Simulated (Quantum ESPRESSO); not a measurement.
Computed results, one entry a study.

**MgS (Niningerite): third-order response**

Symmetry: Fm-3m, No. 225, cubic system. The conventional cell has a = 5.132 Å, b = 5.132 Å, c = 5.132 Å, α = 90.00°, β = 90.00°, γ = 90.00°. Mg has 6 S at 2.57 Å nearest. Nearest to S lie 6 Mg at 2.57 Å. Farther neighbours and most contacts between anions are not listed.

```
Mg S
1.0
    -2.56588    0.00000    2.56588
     0.00000    2.56588    2.56588
    -2.56588    2.56588    0.00000
Mg S
1 1
Direct
  0.00000 0.00000 0.00000
  0.50000 0.50000 0.50000
```

| Item | Value |
| --- | --- |
| method | DFT LDA, scalar-relativistic, plane waves, PseudoDojo norm-conserving pseudopotentials |
| program | Quantum ESPRESSO 8.0 development, patched |
| settings of one run | cutoff 84 Ry, 8×8×8 k-mesh, fixed occupations, response threshold 1.00e-18, field response on, Raman on, q point (0, 0, 0) |
| notes | These are harmonic frequencies at zero temperature: anharmonic shifts and linewidths and thermal expansion are left out. |
| space group after relaxation | Fm-3m |
| volume per atom | 16.9 Å³ |
| gap on the k-mesh | 2.65 eV |
| highest optical zone-centre mode (no LO-TO term) | 251.4 cm⁻¹ |
| highest mode moved by the LO-TO term | 403.2 cm⁻¹ |
| mean high-frequency dielectric constant | 5.64 |
| largest Born charge in size (third of the trace) | 2.31 e |
| mean static dielectric constant | 14.5 |
| imaginary optical modes at the zone centre (no q mesh in this session) | none |

No mode is Raman active in this structure; the strongest infrared line lies at 251 cm⁻¹. At the LDA level the optical modes of MgS (Niningerite) at the zone centre (no LO-TO term) lie at 251 cm⁻¹.

Wall times in the study that this comes from, which may hold more runs than are used here (LDA, MgS, 2 atoms), on shared hosts:

| program | run | k-mesh | cutoff | hardware | runs | wall time |
| --- | --- | --- | --- | --- | --- | --- |
| Quantum ESPRESSO's pw.x | SCF | 6×6×6 | 84 Ry | 4 MPI ranks of Arm Neoverse V2 | 1 | 3.6 s |
| Quantum ESPRESSO's pw.x | cell relaxation | 8×8×8 | 101 Ry | 4 MPI ranks of Arm Neoverse V2 | 1 | 28 s |
| Quantum ESPRESSO's pw.x | SCF | 8×8×8 | 84 Ry | 4 MPI ranks of Arm Neoverse V2 | 1 | 6.7 s |
| Quantum ESPRESSO's ph.x | phonons by linear response | 8×8×8 | 84 Ry | 4 MPI ranks of Arm Neoverse V2 | 1 | 5.2 min |
| Quantum ESPRESSO's dynmat.x | zone-centre modes, IR and Raman | 8×8×8 | 84 Ry | 1 thread of Arm Neoverse V2 | 2 | 0.45 s each |
| Quantum ESPRESSO's dynmat.x | zone-centre modes, IR and Raman (altered settings) | 8×8×8 | 84 Ry | 1 thread of Arm Neoverse V2 | 1 | 0.45 s |

Each time is that of one step. Some steps read the files of earlier runs, which need not all be listed here.

[Host names and launcher messages were left out of these logs when they were recorded.]

[Logs are printed without paths, hosts, clocks, repeated set-up lines and the standing remarks that a program may print on its own settings, such as how far it seeks lower states.]

[Hosts, paths, dates, database ids (printed as entryN), source tags and the programs' standing remarks are cut or masked in the printed files.]
